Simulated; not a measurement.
# The GaAs/InP superlattice along [001]: levels across the interface

Wanted: how the levels line up in the GaAs/InP superlattice along [001]. Spin–orbit coupling is left out of the bands throughout.

Method: DFT, LDA, plane-wave PAW, default files, scalar-relativistic.

Report form: the programs' logs are mostly left out.

### 1. The starting structure

The cell holds 16 atoms: 4 Ga, 4 As, 4 In and 4 P. Its edges and angles: a = 4.071 Å, b = 4.071 Å, c = 23.029 Å, α = 90.0°, β = 90.0°, γ = 90.0°. It derives from GaAs and InP. How the cell was made: superlattice; lower half GaAs; upper half InP; 8 atomic planes a side; in-plane lattice 5.7574 Å as the cubic edge. The structure's axis is c.

Structure file:

```cif
data_structure
_symmetry_space_group_name_H-M 'P 1'
_symmetry_Int_Tables_number 1
_cell_length_a 4.0711
_cell_length_b 4.0711
_cell_length_c 23.0294
_cell_angle_alpha 90.000
_cell_angle_beta 90.000
_cell_angle_gamma 90.000
_cell_volume 381.68
loop_
_atom_site_label
_atom_site_type_symbol
_atom_site_fract_x
_atom_site_fract_y
_atom_site_fract_z
_atom_site_occupancy
Ga1 Ga 0.00000 0.00000 0.00000 1
As2 As 0.50000 0.00000 0.06014 1
Ga3 Ga 0.50000 0.50000 0.12027 1
As4 As 0.00000 0.50000 0.18041 1
Ga5 Ga 0.00000 0.00000 0.24055 1
As6 As 0.50000 0.00000 0.30069 1
Ga7 Ga 0.50000 0.50000 0.36082 1
As8 As 0.00000 0.50000 0.42096 1
In9 In 0.00000 0.00000 0.48110 1
P10 P 0.50000 0.00000 0.54596 1
In11 In 0.50000 0.50000 0.61082 1
P12 P 0.00000 0.50000 0.67569 1
In13 In 0.00000 0.00000 0.74055 1
P14 P 0.50000 0.00000 0.80541 1
In15 In 0.50000 0.50000 0.87027 1
P16 P 0.00000 0.50000 0.93514 1
```

### 2. Relaxing the atoms

Atoms near a foreign or missing neighbour move off the ideal sites, so they are relaxed first.

The input, input.yaml:

```yaml
crystal:
  lattice:
    - [4.0710612267, 0.0, 0.0]
    - [0.0, 4.0710612267, 0.0]
    - [0.0, 0.0, 23.0294]
  atoms:
    - { symbol: Ga, position: [0.0, 0.0, 0.0] }
    - { symbol: As, position: [0.5, 0.0, 0.0601370965] }
    - { symbol: Ga, position: [0.5, 0.5, 0.120274193] }
    - { symbol: As, position: [0.0, 0.5, 0.1804112895] }
    - { symbol: Ga, position: [0.0, 0.0, 0.240548386] }
    - { symbol: As, position: [0.5, 0.0, 0.3006854825] }
    - { symbol: Ga, position: [0.5, 0.5, 0.360822579] }
    - { symbol: As, position: [0.0, 0.5, 0.4209596755] }
    - { symbol: In, position: [0.0, 0.0, 0.481096772] }
    - { symbol: P, position: [0.5, 0.0, 0.5459596755] }
    - { symbol: In, position: [0.5, 0.5, 0.610822579] }
    - { symbol: P, position: [0.0, 0.5, 0.6756854825] }
    - { symbol: In, position: [0.0, 0.0, 0.740548386] }
    - { symbol: P, position: [0.5, 0.0, 0.8054112895] }
    - { symbol: In, position: [0.5, 0.5, 0.870274193] }
    - { symbol: P, position: [0.0, 0.5, 0.9351370965] }
kpoints:
  mp_grid: { grid: [6, 6, 1] }
scf:
  occupations: { method: fermi_dirac, width: 0.02 }
  n_extra_bands: 16
hamiltonian:
  xc: lda
  pseudopotentials: { kind: paw }
output:
  forces: true
relax:
  f_tol: 0.03
  max_steps: 40
  cell: { fix: [a, b, angles] }
```

Launch:

```sh
dft run input.yaml --threads 4 --pin off --max-ram 10240MiB --backend cpu --events-out ev --progress --plain --runs-dir out
```

Wall time 48 s (4 threads of Intel Xeon Platinum 8488C (Sapphire Rapids), shared host); peak memory 1.4 GiB; 3.1 min of CPU time.

The steps of the relaxation:

```tsv
step	energy less that of the first step (eV)	largest force component (eV/Å)	pressure (GPa)	volume (Å³)
1	0.0000	1.5102	-1.18	381.68
2	-0.3103	0.3129	-0.46	375.69
3	-0.3331	0.0414	-0.56	376.24
4	-0.3334	0.0048	-0.56	376.24
5*	-0.3323	0.0048	-0.56	376.24
```

Relaxation steps marked * repeat the geometry before them on a plane-wave basis chosen anew for their cell, so energy and pressure can jump there.

Forces are held to the 4 operations that the run works with; a distortion that breaks them can't arise in this run.

```tsv
cell as run	before	after	change
a (Å)	4.071	4.071	+0.0 %
b (Å)	4.071	4.071	+0.0 %
c (Å)	23.029	22.701	-1.4 %
volume (Å³/atom)	23.85	23.51	-1.4 %
```

The atoms that moved most (Å, as changes of fractional coordinates times the final cell):

```tsv
atom	dx	dy	dz	length
As8	0.000	0.000	-0.127	0.127
P16	0.000	0.000	0.126	0.126
In15	0.000	0.000	0.112	0.112
As6	0.000	0.000	-0.110	0.110
Ga7	0.000	0.000	-0.110	0.110
P14	0.000	0.000	0.110	0.110
In13	0.000	0.000	0.108	0.108
Ga5	0.000	0.000	-0.107	0.107
```

This step gave:

| Item | Value |
| --- | --- |
| free energy | -58659.2225 eV |
| Fermi energy | 7.738 eV |
| gap by band count | 0.3563 eV |
| symmetry operations | 4 |
| pressure | -0.5597 GPa |

The relaxation ends with a largest force component of 0.0048 eV/Å.

### 3. Layer-resolved bands, DOS and potential

The main run: states along the in-plane path, weighed by the side they lie on, with the projected DOS and the planar potential.

The input, input.yaml:

```yaml
crystal:
  lattice:
    - [4.0710612267, 0.0, 0.0]
    - [0.0, 4.0710612267, 0.0]
    - [0.0, 0.0, 22.7010982683]
  atoms:
    - { symbol: Ga, position: [0.0, 0.0, -0.0041499073] }
    - { symbol: As, position: [0.5, 0.0, 0.0557961173] }
    - { symbol: Ga, position: [0.5, 0.5, 0.1157231395] }
    - { symbol: As, position: [0.0, 0.5, 0.1757698047] }
    - { symbol: Ga, position: [0.0, 0.0, 0.2358191029] }
    - { symbol: As, position: [0.5, 0.0, 0.295844124] }
    - { symbol: Ga, position: [0.5, 0.5, 0.3559858381] }
    - { symbol: As, position: [0.0, 0.5, 0.4153842882] }
    - { symbol: In, position: [0.0, 0.0, 0.4853138807] }
    - { symbol: P, position: [0.5, 0.0, 0.5502566049] }
    - { symbol: In, position: [0.5, 0.5, 0.6153319871] }
    - { symbol: P, position: [0.0, 0.5, 0.6802989601] }
    - { symbol: In, position: [0.0, 0.0, 0.7452885257] }
    - { symbol: P, position: [0.5, 0.0, 0.810246421] }
    - { symbol: In, position: [0.5, 0.5, 0.8751902338] }
    - { symbol: P, position: [0.0, 0.5, 0.9406750554] }
kpoints:
  mp_grid: { grid: [6, 6, 1] }
scf:
  occupations: { method: fermi_dirac, width: 0.02 }
  n_extra_bands: 19
hamiltonian:
  xc: lda
  pseudopotentials: { kind: paw }
output:
  forces: true
  stress: true
  write_potential: true
  volumetric_format: []
  efg: { contact_densities: true }
  dos:
    projected: true
    de: 0.05
    e_range: [-30, 12]
    nscf_kmesh: { grid: [10, 10, 2] }
    method: { smearing: { sigma: 0.1, scheme: gaussian } }
  eigenstates:
    kpoints:
      - [0.5, 0.5, 0.0]
      - [0.46428571, 0.46428571, 0.0]
      - [0.42857143, 0.42857143, 0.0]
      - [0.39285714, 0.39285714, 0.0]
      - [0.35714286, 0.35714286, 0.0]
      - [0.32142857, 0.32142857, 0.0]
      # [... 26 more points ...]
      - [0.5, 0.4, 0.0]
      - [0.5, 0.45, 0.0]
    e_range: [-8.0, 6.0]
    unfold:
      supercell_matrix: [[1, 0, 0], [0, 1, 0], [0, 0, 1]]
      layers: { axis: 3, edges: [0.12041, 0.30055, 0.61569, 0.80055] }
```

Run time: 1.7 min. Hardware: 4 threads; peak memory 2.4 GiB; 6.7 min of CPU time.

Numbers from this step:

- gap on the k-mesh: 0.3563 eV
- zero of energy: valence-band maximum
- share of occupied states in no projected shell: 0.0021 of the occupied states in the window

A(k,E), total over k along the path and E. Zero: valence-band maximum.

Values in eV⁻¹, 12 rows by 16 columns, each cell a mean:
```
 2.2  3.0  2.1  4.4  5.6  4.1  3.2  4.0  6.4  4.6  3.7  4.5  6.5  4.6  4.8  2.2
 5.0  4.8  6.8  6.6  7.6  6.1  4.8  5.0  2.8  1.7  2.0  2.3  3.6  4.9  3.0  4.9
 4.8  4.7  2.7  1.5  2.4  6.1  6.0  5.8  5.1  4.5  3.8  3.8  4.0  4.1  6.0  5.0
 1.4  0.8  0.4  0.3  0.4  1.4  3.3  2.6  1.7  2.0  2.2  1.9  0.5  0.4  0.6  1.4
 0.2  0.2  0.3  0.4  1.5  3.1  3.9  3.2  2.5  1.5  1.0  0.7  0.4  0.3  0.2  0.2
 0.3  0.4  1.2  4.0  4.8  4.7  4.3  4.4  4.7  6.2  7.0  6.8  3.5  0.9  0.4  0.3
 2.5  5.1  6.6  4.9  4.2  5.6  7.3  6.5  5.3  4.6  4.6  5.5  6.9  6.6  4.9  2.5
10.9  7.0  4.6  4.6  6.0  4.8  3.3  4.1  4.4  2.7  2.4  2.3  4.5  6.8  8.0 11.0
 1.7  2.9  3.3  3.8  2.2  2.0  1.9  2.0  2.1  2.4  1.1  0.5  0.5  1.1  2.1  1.6
 0.6  1.3  2.6  2.4  1.8  1.0  1.1  1.0  1.7  2.0  2.1  2.0  1.9  1.5  0.8  0.6
 3.8  4.3  3.7  2.8  2.4  2.0  1.6  1.9  2.4  3.4  4.5  4.7  4.9  5.3  4.7  3.8
 3.3  2.2  1.1  0.6  0.3  0.3  0.3  0.3  0.3  0.4  0.7  0.9  0.8  0.9  2.3  3.3
```
Columns: k along the path (Å⁻¹) from 0 to 2.63; rows upwards: E (eV) from -7.52 to 4.40.

A(k,E), GaAs middle over k along the path and E. Zero: valence-band maximum.

Ten even steps from '_' (0.03 eV⁻¹) to '@' (2.25 eV⁻¹), each cell a mean:
```
::::....____..::==------::..__....::++##==--::----==####++==++--::::::
____--::..::::--****==----------====++..____________..--::..::++--____
::--::--++++++**==%%**++========----..____________..::::--==::..::--::
**==--======--::--==##==----------==................--==++==--::::==**
::--==--::......____::##++==--==++----====----------::::..--++**++--::
::::......____________..++++==++++====--------......::________..::::::
________________________..------..________....::::..__________________
__________________________..::..______________________________________
__________________..::--------------::....____________________________
______________..------::--==============++--::::::....________________
__________..==++------==--......::..::--==**%%@@@@%%====::____________
______..==##==::::::..::--++**++============++==--==##++++**==..______
==++**%%**----------====++++++++**====--::::::::--==++++----**%%##++==
@@@@##++==--....::--==**++========++--::::::::......::==##++====**@@@@
****==--::--====++**++::..........::==::..____........__..==++++++****
__..::------------..__..::::..::::..__--....________________........__
____________..::....::..__________....__::..__________________________
__________..::..::..________________..::__::..__....__________________
________..--::....................::....::..::--::::::::....__________
__....====--::::::::................::--====++==++++++**####**--....__
######++----::....______________________....::::----::::::::==##%%%%##
......__________________________________________________________......
```
Columns: k along the path (Å⁻¹) from 0 to 2.63; rows upwards: E (eV) from -7.52 to 4.40.

A(k,E), InP middle over k along the path and E. Zero: valence-band maximum.

Values in eV⁻¹, 12 rows by 16 columns, each cell a mean:
```
0.37 0.57 0.43 0.79 1.10 0.79 0.64 0.83 1.31 1.07 0.91 1.04 1.24 0.87 0.86 0.36
0.98 0.94 1.27 1.20 1.27 1.24 0.84 0.97 0.47 0.34 0.40 0.41 0.66 0.89 0.59 0.96
0.92 0.90 0.54 0.29 0.39 0.95 1.30 1.08 0.89 0.76 0.63 0.62 0.65 0.80 1.16 0.96
0.28 0.17 0.09 0.05 0.06 0.18 0.32 0.26 0.19 0.21 0.23 0.22 0.08 0.07 0.12 0.28
0.05 0.04 0.05 0.07 0.20 0.49 0.64 0.50 0.35 0.21 0.13 0.11 0.06 0.05 0.04 0.05
0.06 0.07 0.18 0.64 0.91 0.93 0.84 0.87 0.91 1.12 1.32 1.28 0.56 0.13 0.07 0.06
0.39 0.83 1.18 0.96 0.83 1.14 1.48 1.30 1.01 0.80 0.67 0.80 1.31 1.20 0.79 0.39
2.04 1.41 0.96 0.97 1.09 0.65 0.31 0.54 0.72 0.49 0.43 0.42 0.66 1.18 1.58 2.05
0.25 0.43 0.53 0.58 0.33 0.34 0.34 0.35 0.37 0.49 0.24 0.09 0.10 0.14 0.26 0.24
0.14 0.36 0.59 0.45 0.34 0.19 0.22 0.20 0.34 0.42 0.52 0.59 0.60 0.48 0.23 0.14
1.15 0.95 0.61 0.42 0.37 0.32 0.27 0.31 0.39 0.58 0.81 0.82 0.81 0.92 1.13 1.16
0.09 0.07 0.05 0.04 0.04 0.05 0.05 0.05 0.04 0.05 0.07 0.08 0.07 0.06 0.07 0.09
```
Columns: k along the path (Å⁻¹) from 0 to 2.63; rows upwards: E (eV) from -7.52 to 4.40.

Peaks of A(k,E) at the labelled points: for each region the eleven nearest the zero at most, each over 6 % of that point's highest, less those above the energy where the solved bands run out; weight and spread sum the levels within three half widths or 0.3 eV, so near peaks share levels. Peaks of the spectral function, the first 40 of 89 rows:

```tsv
point	weight on	E (eV)	A (1/eV)	weight near the peak	rms spread of levels (eV)
M	total	-6.86	7.238	4	0.078
M	total	-6.04	7.689	4	0.066
M	total	-3.32	10.53	12	0.177
M	total	-3.02	19.01	16	0.282
M	total	-2.6	10.75	12	0.2
M	total	1.4	5.046	4	0.209
M	total	1.82	5.397	4	0.209
M	total	2.48	9.773	8	0.181
M	total	2.82	9.962	8	0.181
M	total	4.5	8.51	4	0.028
M	GaAs middle	-6.84	2.888	1.486	0.054
M	GaAs middle	-3.38	2.221	2.108	0.193
M	GaAs middle	-3.02	2.879	3.012	0.319
M	GaAs middle	-2.6	2.255	2.03	0.212
M	GaAs middle	1.4	0.796	0.664	0.208
M	GaAs middle	1.82	0.946	0.664	0.208
M	GaAs middle	2.48	1.717	1.351	0.178
M	GaAs middle	2.82	1.633	1.351	0.178
M	GaAs middle	4.5	1.817	0.865	0.029
M	InP middle	-6.06	2.88	1.411	0.037
M	InP middle	-3.02	4.147	2.825	0.232
M	InP middle	-2.62	1.606	2.353	0.176
M	InP middle	1.4	1.029	0.78	0.208
M	InP middle	1.82	1.006	0.78	0.208
M	InP middle	2.48	1.862	1.573	0.182
M	InP middle	2.82	2.016	1.573	0.182
M	InP middle	4.5	1.256	0.583	0.029
Γ	total	-2.82	5.573	4	0.168
Γ	total	-2.42	7.898	5	0.166
Γ	total	-1.74	10.65	6	0.091
Γ	total	-0.72	9.189	4	0.015
Γ	total	-0.04	7.049	4	0.178
Γ	total	0.34	3.567	4	0.178
Γ	total	1.16	5.343	4	0.178
Γ	total	1.48	5.755	6	0.307
Γ	total	1.9	6.611	6	0.277
Γ	total	2.34	7.355	5	0.191
Γ	total	3.12	6.48	4	0.123
Γ	GaAs middle	-2.82	1.544	1.127	0.157
Γ	GaAs middle	-2.52	1.614	1.284	0.183
```

The DOS has structure finer than the step of the table below, so its rows give means over 1 eV, whole bins alone (the curve runs from -16.8 to 4.21 eV). Peaks (eV: height): total -14.9: 154, -14.3: 126; P 3p -5.9: 4.01, -2.5: 4.60, -1.7: 4.83, -1.2: 3.83; As 4p -6.4: 3.93, -2.5: 4.21, -2.1: 4.18, -1.7: 3.95; Ga 4p -3.6: 1.93, -2.5: 2.18, 2.4: 1.99, 4.1: 3.21; In 5p -9.6: 1.65, -2.5: 1.98, 2.4: 2.41, 4.1: 4.52.

The DOS by E, zero at the valence-band maximum; means over each step; 7 of 11 lines; values in states/eV/cell:

```tsv
E (eV)	total	P 3p	As 4p	Ga 4p	In 5p	As 4s	P 3s
-16	0	0	0	0	0	0	0
-15	45.4	0.0390	0.114	0.0413	0.0492	0.222	0.246
-14	34.6	0.204	0.0265	0.00891	0.0331	0.0391	0.119
-13	0.105	3.4e-4	0.00123	0.00560	0.00167	0.0551	0.00294
-12	2.01	0.0136	0.0518	0.255	0.0686	0.857	0.194
-11	6.18	0.0742	0.113	0.883	0.431	2.60	0.882
-10	6.97	0.0994	0.0392	0.570	1.15	1.31	2.82
-9	0.733	0.00474	0.00119	0.00744	0.194	0.00821	0.446
-8	0	0	0	0	0	0	0
-7	1.58	0.122	0.554	0.0658	0.0150	0.0375	0.00946
-6	8.31	1.94	1.75	0.359	0.339	0.258	0.186
-5	3.38	0.933	0.589	0.132	0.189	0.182	0.236
-4	4.13	1.05	1.17	0.695	0.425	0.123	0.153
-3	10.3	3.29	2.89	1.68	1.58	0.119	0.143
-2	12.1	4.36	3.75	1.75	1.63	0.0824	0.0915
-1	7.25	2.69	2.68	0.847	0.754	0.0269	0.0310
0	0.914	0.301	0.448	0.0631	0.0656	0.00303	0.00405
1	0.888	0.0555	0.0982	0.180	0.0834	0.0915	0.0846
2	9.01	0.938	1.16	1.45	1.43	0.540	0.720
3	9.23	1.37	1.18	1.37	1.39	0.437	0.526
```

Sums over each group's atoms; a table of it gives point samples, which can step over narrow peaks. DOS of the group against E, zero at the valence-band maximum; 7 of 20 lines; values in states/eV:

```tsv
E (eV)	other atoms: P 3p	other atoms: As 4p	other atoms: Ga 4p	other atoms: In 5p	other atoms: As 4s	other atoms: P 3s	InP middle: P 3p
-16	0	0	0	0	0	0	0
-15	0.0486	0.182	0.0836	0.0194	0.465	0.0991	4.8e-6
-14	0.0286	0.00841	0.00123	0.00327	0.00153	0.00105	0.00918
-13	0	0	0	0	1.9e-5	0	0
-12	0.0111	0.0371	0.184	0.0529	0.728	0.123	6.3e-4
-11	0.0589	0.0936	0.666	0.313	1.91	0.614	0.0167
-10	0.0742	0.0301	0.406	0.933	0.713	2.50	0.0408
-9	3.8e-5	9.5e-6	4.1e-5	0.00598	3.1e-5	0.0129	1.3e-5
-8	0	0	0	0	0	0	0
-7	0.0520	0.112	0.00225	9.7e-4	0.00254	0.00219	1.4e-5
-6	2.02	1.12	0.265	0.299	0.180	0.137	0.796
-5	0.601	0.442	0.0973	0.114	0.144	0.166	0.204
-4	0.485	0.444	0.248	0.119	0.0871	0.119	0.141
-3	2.33	2.15	1.28	1.11	0.0959	0.0987	0.802
-2	2.95	2.67	1.28	1.11	0.0508	0.0542	1.01
-1	2.00	2.10	0.561	0.617	0.0232	0.0223	0.755
0	0.134	0.247	0.0189	0.0339	5.1e-4	0.00101	0.0340
1	0.0346	0.0464	0.0998	0.0342	0.0525	0.0541	0.00856
2	0.708	0.895	1.10	1.02	0.435	0.543	0.203
3	1.01	0.795	0.928	1.00	0.290	0.391	0.362
4	1.17	0.949	1.92	2.61	0.185	0.201	0.437
```

Simulated valence spectra by photon energy, shown to 13 eV, since a deeper line would dwarf them at some energies; the 100 % can be that line's tail at the edge; this run's widths, added to any smearing of the DOS itself: Gaussian 0.45 eV, Lorentzian 0.2 eV plus 0.05 an eV of depth. Intensity against binding energy, zero at the valence-band maximum; values in % of the maximum within 13 eV:

```tsv
binding energy (eV)	21.2 eV	100 eV	900 eV	1486.7 eV	8047.8 eV
-1.0	2.09	2.04	1.62	1.71	1.50
-0.5	3.76	2.65	2.12	2.30	2.11
0.0	13.6	5.58	4.63	5.28	5.12
0.5	37.9	13.6	10.9	12.7	12.8
1.0	69.9	25.5	19.4	22.8	24.0
1.5	93.1	34.6	26.0	30.7	33.9
2.0	99.4	36.9	28.1	33.4	38.8
2.5	96.4	36.5	28.1	33.8	42.0
3.0	79.2	30.4	24.3	29.5	39.0
3.5	64.2	24.8	20.9	25.6	35.5
4.0	32.3	15.6	13.5	16.6	26.3
4.5	18.8	13.6	11.5	14.2	26.9
5.0	20.7	16.5	13.8	17.5	36.5
5.5	28.3	22.6	18.7	24.1	55.1
6.0	36.8	25.8	22.9	30.0	70.2
6.5	33.2	19.1	20.1	26.4	56.7
7.0	13.4	11.2	11.1	13.7	24.5
7.5	4.84	8.89	7.95	8.86	11.7
8.0	2.91	9.46	8.26	8.92	10.1
8.5	2.60	11.5	10.2	11.1	12.5
9.0	3.85	16.9	15.5	17.6	22.2
9.5	7.69	28.9	27.7	32.8	47.7
10.0	10.2	39.1	38.0	46.2	77.9
10.5	10.0	43.7	42.8	52.5	99.0
11.0	7.13	43.7	42.2	50.6	91.5
11.5	-	43.8	41.5	47.0	69.3
12.0	-	49.5	46.4	49.4	51.7
12.5	-	65.7	62.5	63.5	42.9
```

Maxima picked by a test of local sharpness, so broad peaks and shoulders can be missing; peaks within 0.45 eV of a curve's cut are left out. Valence peaks, by row:

```tsv
photon energy (eV)	binding energy (eV)	height (% of the maximum within 13 eV)	main shell	its share (%)
21.2	10.22	10.46	In 5p	36.26
21.2	6.219	37.87	As 4p	73.38
21.2	2.219	100	As 4p	61.93
100	14.82	1121	Ga 3d	87.98
100	10.72	44.11	Ga 3d	44
100	5.869	26.23	P 3p	44.9
100	2.269	37.33	P 3p	70.37
900	14.52	789.9	In 4d	62.87
900	10.67	43.05	In 4d	30.43
900	6.069	23.03	As 4p	21.6
900	2.319	28.6	As 4p	41.69
1487	14.42	758.6	In 4d	76.67
1487	10.62	52.72	As 4s	33.62
1487	6.119	30.27	Ga 4s	26.13
1487	2.319	34.25	As 4p	45.65
8048	14.37	296.8	In 4d	89.28
8048	10.62	100	As 4s	60.27
8048	6.019	70.24	In 5s	40.09
8048	2.469	42.08	As 4p	37.63
```

The planar mean, electrostatic potential oscillates, so the rows of the table below give means over windows of 1 Å about each position, cut where the curve ends. Its maxima inside the range that stand out by 2 % of the span (Å: eV): 1.3: -0.146, 2.8: -2.16, 4.0: -0.143, 5.1: -2.15, 6.7: -0.161, 7.8: -2.15, 9.5: -0.0041, 11.8: -2.57, 13.2: -2.53, 14.8: -2.55, 16.2: -2.57, 17.7: -2.56, 19.0: -2.62, 20.7: -2.56. Its first 14 minima: 0.6: -2.49, 2.0: -2.51, 3.3: -2.49, 4.7: -2.47, 6.0: -2.49, 7.5: -2.45, 8.7: -2.51, 11.1: -5.01, 12.5: -5.19, 13.9: -5.00, 15.5: -5.18, 16.9: -5.02, 18.4: -5.16, 19.9: -5.03.

From the valence-band maximum. The planar mean, electrostatic potential by z; means over each step:

```tsv
z (Å)	planar mean, electrostatic potential (eV)
0	-2.27
1	-1.11
2	-1.99
3	-2.23
4	-0.835
5	-2.23
6	-1.96
7	-1.12
8	-2.21
9	-1.36
10	-1.48
11	-4.45
12	-3.66
13	-3.63
14	-4.48
15	-3.74
16	-3.58
17	-4.44
18	-3.83
19	-3.53
20	-4.39
21	-3.99
22	-3.36
```

(Part 1 of 2 ends here.)

[Logs are printed without paths, hosts, clocks, repeated set-up lines and the standing remarks that a program may print on its own settings, such as how far it seeks lower states.]

[Hosts, paths, dates, database ids (printed as entryN), source tags and the programs' standing remarks are cut or masked in the printed files.]

[Maps of the electrostatic potential energy from the program leave out the sawtooth potential of an applied field or a dipole correction, so their vacuum need not be flat; work functions include it.]
